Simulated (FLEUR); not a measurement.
# Collinear magnetic orders of CeAg with FLEUR, part 3 of 3

Wanted: the moments of CeAg and the energy of each order that was tried.

FLEUR MaX-R8.1; PBE with U = 6 eV on Ce f; all-electron FLAPW, Dirac cores, scalar-relativistic bands.

So far, largest spin moment in the muffin-tin sphere (μB): step 2 (order 1, typed as ferro +) 1.00; step 3 (run 2 (antiferro q=(0,1/2,1/2) +-)) 1.04; step 4 (order 3, typed as antiferro q=(1/2,1/2,1/2) +-) 1.01.

### Step 6. Spin–orbit coupling, moments along [001]

Level of this step: PBE with U = 6 eV on Ce f; all-electron FLAPW, Dirac cores, scalar-relativistic bands with spin-orbit coupling (FLEUR).

Spin–orbit coupling ties the spins to the lattice and lets orbital moments form.

A new self-consistent run of the start antiferro q=(0,1/2,1/2) +-, with the moments along z. Here n_mmp_mat seeds f states of whole m by Hund's three rules. The k list default-1 (kpts.xml, not shown) is a Γ-centred 6×3×6 mesh.

The input, inp.xml:

```
<?xml version="1.0" encoding="UTF-8" standalone="no"?>
<fleurInput fleurInputVersion="0.39">
   <comment>
      CeAg
   </comment>
   <calculationSetup>
      <cutoffs Kmax="3.6" Gmax="10.8" GmaxXC="10.8" numbands="138"/>
      <scfLoop itmax="130" minDistance="0.0001" maxIterBroyd="15" imix="Anderson" alpha="0.05" precondParam="0.0" spinf="2.0" sdNocoIR="T"/>
      <coreElectrons ctail="T" frcor="F" kcrel="0" coretail_lmax="0"/>
      <xcFunctional name="pbe" relativisticCorrections="F"/>
      <magnetism jspins="2"/>
      <soc l_soc="T" theta="0.0" phi="0.0" spav="F"/>
      <expertModes spex="0" secvar="F"/>
      <geometryOptimization l_f="F" forcealpha="1.0" forcemix="BFGS" epsdisp="0.00001" epsforce="0.00001"/>
      <ldaU l_linMix="F" mixParam="0.05" spinf="1.0"/>
   </calculationSetup>
   <cell>
      <bzIntegration valenceElectrons="58.0" mode="hist" fermiSmearingEnergy="0.00183747">
         <kPointListSelection listName="default-1"/>
         <xi:include xmlns:xi="http://www.w3.org/2001/XInclude" href="kpts.xml"> </xi:include>
      </bzIntegration>
      <xi:include xmlns:xi="http://www.w3.org/2001/XInclude" href="sym.xml"> </xi:include>
      <bulkLattice scale="1.0">
         <bravaisMatrix>
            <row-1>    7.0656859798793992     0.0000000000000000     0.0000000000000000</row-1>
            <row-2>    0.0000000000000000    14.1313719597587983     0.0000000000000000</row-2>
            <row-3>    0.0000000000000000     7.0656859798793992     7.2017462608505998</row-3>
         </bravaisMatrix>
      </bulkLattice>
   </cell>
   <atomSpecies>
      <species name="Cerium (Ce1.001" element="Ce" atomicNumber="58">
         <mtSphere radius="2.8" gridPoints="925" logIncrement="0.014"/>
         <atomicCutoffs lmax="10" lnonsphr="8"/>
         <electronConfig flipSpins="F">
            <coreConfig>(1s1/2) (2s1/2) (2p1/2) (2p3/2) (3s1/2) (3p1/2) (3p3/2) (4s1/2) (3d3/2) (3d5/2) (4p1/2) (4p3/2) (4d3/2) (4d5/2)</coreConfig>
            <valenceConfig>(5s1/2) (5p1/2) (5p3/2) (6s1/2) (5d3/2) (5d5/2) (4f5/2) (4f7/2)</valenceConfig>
            <stateOccupation state="(5d3/2)" spinUp="0.2" spinDown="0.2"/>
            <stateOccupation state="(5d5/2)" spinUp="0.3005" spinDown="0.2995"/>
            <stateOccupation state="(4f5/2)" spinUp="0.4285714285714" spinDown="0.0"/>
            <stateOccupation state="(4f7/2)" spinUp="0.5714285714286" spinDown="0.0"/>
         </electronConfig>
         <energyParameters s="6" p="6" d="5" f="4"/>
         <ldaU l="3" U="6.0" J="0.0" l_amf="F"/>
         <lo type="SCLO" l="0" n="5" eDeriv="0"/>
         <lo type="SCLO" l="1" n="5" eDeriv="0"/>
      </species>
      <species name="Cerium (Ce-1.001" element="Ce" atomicNumber="58">
         <mtSphere radius="2.8" gridPoints="925" logIncrement="0.014"/>
         <atomicCutoffs lmax="10" lnonsphr="8"/>
         <electronConfig flipSpins="F">
            <coreConfig>(1s1/2) (2s1/2) (2p1/2) (2p3/2) (3s1/2) (3p1/2) (3p3/2) (4s1/2) (3d3/2) (3d5/2) (4p1/2) (4p3/2) (4d3/2) (4d5/2)</coreConfig>
            <valenceConfig>(5s1/2) (5p1/2) (5p3/2) (6s1/2) (5d3/2) (5d5/2) (4f5/2) (4f7/2)</valenceConfig>
            <stateOccupation state="(5d3/2)" spinUp="0.2" spinDown="0.2"/>
            <stateOccupation state="(5d5/2)" spinUp="0.2995" spinDown="0.3005"/>
            <stateOccupation state="(4f5/2)" spinUp="0.0" spinDown="0.4285714285714"/>
            <stateOccupation state="(4f7/2)" spinUp="0.0" spinDown="0.5714285714286"/>
         </electronConfig>
         <energyParameters s="6" p="6" d="5" f="4"/>
         <ldaU l="3" U="6.0" J="0.0" l_amf="F"/>
         <lo type="SCLO" l="0" n="5" eDeriv="0"/>
         <lo type="SCLO" l="1" n="5" eDeriv="0"/>
      </species>
      <species name="Silver (Ag)" element="Ag" atomicNumber="47">
         <mtSphere radius="2.8" gridPoints="925" logIncrement="0.014"/>
         <atomicCutoffs lmax="10" lnonsphr="8"/>
         <electronConfig flipSpins="F">
            <coreConfig>(1s1/2) (2s1/2) (2p1/2) (2p3/2) (3s1/2) (3p1/2) (3p3/2) (4s1/2) (3d3/2) (3d5/2)</coreConfig>
            <valenceConfig>(4p1/2) (4p3/2) (5s1/2) (4d3/2) (4d5/2)</valenceConfig>
            <stateOccupation state="(5s1/2)" spinUp="0.500000" spinDown="0.500000"/>
         </electronConfig>
         <energyParameters s="5" p="5" d="4" f="4"/>
         <lo type="SCLO" l="1" n="4" eDeriv="0"/>
      </species>
   </atomSpecies>
   <atomGroups>
      <atomGroup species="Cerium (Ce1.001">
         <relPos label="                   1">1.000/2.000 .0000000000 1.000/2.000</relPos>
         <force calculate="T" relaxXYZ="TTT"/>
      </atomGroup>
      <atomGroup species="Cerium (Ce-1.001">
         <relPos label="                   2">1.000/2.000 1.000/2.000 1.000/2.000</relPos>
         <force calculate="T" relaxXYZ="TTT"/>
      </atomGroup>
      <atomGroup species="Silver (Ag)">
         <relPos label="                   3">.0000000000 .0000000000 .0000000000</relPos>
         <relPos label="                   4">.0000000000 1.000/2.000 .0000000000</relPos>
         <force calculate="T" relaxXYZ="TTT"/>
      </atomGroup>
   </atomGroups>
   <output dos="F" band="F" slice="F">
      <bandDOS minEnergy="-.5*Htr" maxEnergy="0.5*Htr" sigma="0.015" storeEVData="T"/>
      <plotting iplot="0" polar="F">
         <plot TwoD="T" vec1="  1.0  0.0  0.0" vec2="  0.0  1.0  0.0" vec3="  0.0  0.0  1.0" zero="  0.0  0.0  0.0" file="plot"/>
      </plotting>
      <moessbauerParams electricFieldGradient="F" isomerShift="F" coreHyperfine="F" valenceHyperfine="F"/>
   </output>
</fleurInput>
```

The input, crystal.txt:

```
CeAg
&input film=F cartesian=F /
3.73900000000  0.00000000000  0.00000000000
0.00000000000  7.47800000000  0.00000000000
0.00000000000  3.73900000000  3.81100000000
1.8897261246
1.0 1.0 1.0

4
58 0.50000000000  0.00000000000  0.50000000000 : 1.001
58 0.50000000000  0.50000000000  0.50000000000 : -1.001
47 0.00000000000  0.00000000000  0.00000000000
47 0.00000000000  0.50000000000  0.00000000000

&soc 0.0000000 0.0000000 /
&kpt div1=6 div2=3 div3=6 gamma=T /
```

Started as:

```bash
OMP_NUM_THREADS=1 inpgen -f crystal.txt > inpgen.log  # inp.xml is then edited as shown
OMP_NUM_THREADS=1 mpirun -n 4 fleur_MPI > fleur.log
```

Output:

```text
[banner, memory and clock lines left out]
Welcome to FLEUR        (www.flapw.de)
      MaX-Release 8.1          (www.max-centre.eu)

 ========== k-point set info ==========
 Selected k-point list: default-1
 k-point list type: mesh
 6 x 3 x 6
 Number of k points: 40

 [... set-up left out ...]
 Iteration:     1   Distance:      16.40159130 me/bohr^3
 Iteration:     2   Distance:      14.47408682 me/bohr^3
 Iteration:     3   Distance:       8.95272985 me/bohr^3
 Iteration:     4   Distance:       8.38934460 me/bohr^3
 Iteration:     5   Distance:       1.38042048 me/bohr^3
 Iteration:     6   Distance:       0.81530025 me/bohr^3
 Iteration:     7   Distance:       0.42182180 me/bohr^3
 Iteration:     8   Distance:       0.18949340 me/bohr^3
 Iteration:     9   Distance:       0.18438732 me/bohr^3
 Iteration:    10   Distance:       0.28284236 me/bohr^3
[... 37 iterations left out ...]
 Iteration:    48   Distance:       0.00023207 me/bohr^3
 Iteration:    49   Distance:       0.00025176 me/bohr^3
 Iteration:    50   Distance:       0.00024532 me/bohr^3
 Iteration:    51   Distance:       0.00018216 me/bohr^3
 Iteration:    52   Distance:       0.00013224 me/bohr^3
 Iteration:    53   Distance:       0.00010032 me/bohr^3
 Iteration:    54   Distance:       0.00010666 me/bohr^3
 Iteration:    55   Distance:       0.00010740 me/bohr^3
 Iteration:    56   Distance:       0.00010362 me/bohr^3
 Iteration:    57   Distance:       0.00005382 me/bohr^3

 ********************************************************************
 Run finished successfully
 Stop message:
   all done
 ********************************************************************

--- out.xml (last complete iteration) ---
<iteration numberForCurrentRun="   57" overallNumber="   57">
         [... left out ...]
         <bandgap value="0.0000000668" units="eV"/>
         <sumValenceSingleParticleEnergies value="-22.5766833485" units="Htr"/>
         <FermiEnergy value="0.3312958506" units="Htr"/>
         [... left out ...]
         <magneticMomentsInMTSpheres units="muBohr">
            <globalMagMoment atomType="1" vec="0.00000   0.00000   1.06103"/>
            <globalMagMoment atomType="2" vec="0.00000   0.00000  -1.06103"/>
            <globalMagMoment atomType="3" vec="0.00000   0.00000   0.00000"/>
         </magneticMomentsInMTSpheres>
         <orbitalMomentsInMTSpheres units="muBohr">
            <globalMagMoment atomType="1" vec="0.00000   0.00000  -2.90652"/>
            <globalMagMoment atomType="2" vec="0.00000   0.00000   2.90652"/>
            <globalMagMoment atomType="3" vec="0.00000   0.00000   0.00000"/>
         </orbitalMomentsInMTSpheres>
         [... left out ...]
         <totalEnergy value="   -28365.3279534766" units="Htr">
            <sumOfEigenvalues value="   -17303.6142977709">
               <coreElectrons value="-17281.0376144225"/>
               <valenceElectrons value="-22.5766833485"/>
            </sumOfEigenvalues>
         [... left out ...]
            <freeEnergy value="-28365.3289389042"/>
            <extrapolationTo0K value="-28365.3284461904"/>
         </totalEnergy>
         [... left out ...]
         <ldaUDensityMatrixConvergence>
            <distance spin="1" distance="0.000002"/>
            <distance spin="2" distance="0.000002"/>
         </ldaUDensityMatrixConvergence>
         <densityConvergence units="me/bohr^3">
            <chargeDensity spin="1" distance="0.0000325699"/>
            <chargeDensity spin="2" distance="0.0000328691"/>
            <overallChargeDensity distance="0.0000372299"/>
            <spinDensity distance="0.0000538172"/>
         </densityConvergence>
      </iteration>
```

It took 17 min on 4 MPI ranks of Intel Xeon Platinum 8488C (Sapphire Rapids), shared host; peak memory 0.75 GiB; 67 min of CPU time.

Spin moment in the muffin-tin sphere by atom:

```tsv
atom	spin moment in the muffin-tin sphere (μB)
Ce1	1.06
Ce2	-1.06
Ag3	0.00
Ag4	0.00
```

This step gave:

```
free energy                                                       : -771859.9218 eV
program's band gap on this mesh (in a metal only a level spacing) : 6.68e-8 eV
magnetization                                                     : 0 μB
final state                                                       : antiferromagnetic
orbital moment along the spin                                     : -2.907 μB
```

Orbital moment in the sphere, along the spin axis by atom:

```tsv
atom	orbital moment in the sphere, along the spin axis (μB)
Ce1	-2.91
Ce2	2.91
Ag3	0.00
Ag4	0.00
```

### Step 7. Results

```
lowest state found                                                          : antiferromagnetic (typed antiferro q=(0,1/2,1/2) +-)
largest site spin moment                                                    : 1.04 μB
next finished state                                                         : antiferromagnetic, 1.06 meV a seeded atom higher
orbital moment on the atom of largest spin, along its spin (spin–orbit run) : -2.91 μB
spin plus orbital moment                                                    : Ce 1.85 μB
```

What this shows: The lowest state found is antiferromagnetic, reached from the start antiferro q=(0,1/2,1/2) +-, with moments up to 1.04 μB. The two lowest states lie so close that the mesh, the functional or spin–orbit coupling could swap them. The orbital moment is antiparallel to the spin, as Hund's third rule has it for a shell under half filled. The f shell was seeded by Hund's rules, so the run need not end in the lowest state; crystal-field states that mix several m can carry less. Only 3 starts were tried; other patterns of signs, canted and longer-period orders were not. Open f shells have many stationary orbital fillings, so the state need not be the lowest, and spin-only moments miss the orbital part.

[Logs and program files are shortened in this print: banners, set-up blocks, solver, clock and traceback lines can be left out without a mark of their own.]

[Logs are printed without paths, hosts, clocks, repeated set-up lines and the standing remarks that a program may print on its own settings, such as how far it seeks lower states.]

[Hosts, paths, dates, database ids (printed as entryN), source tags and the programs' standing remarks are cut or masked in the printed files.]

[Where a cell is said to come from a database of computed structures, the database is the Materials Project.]
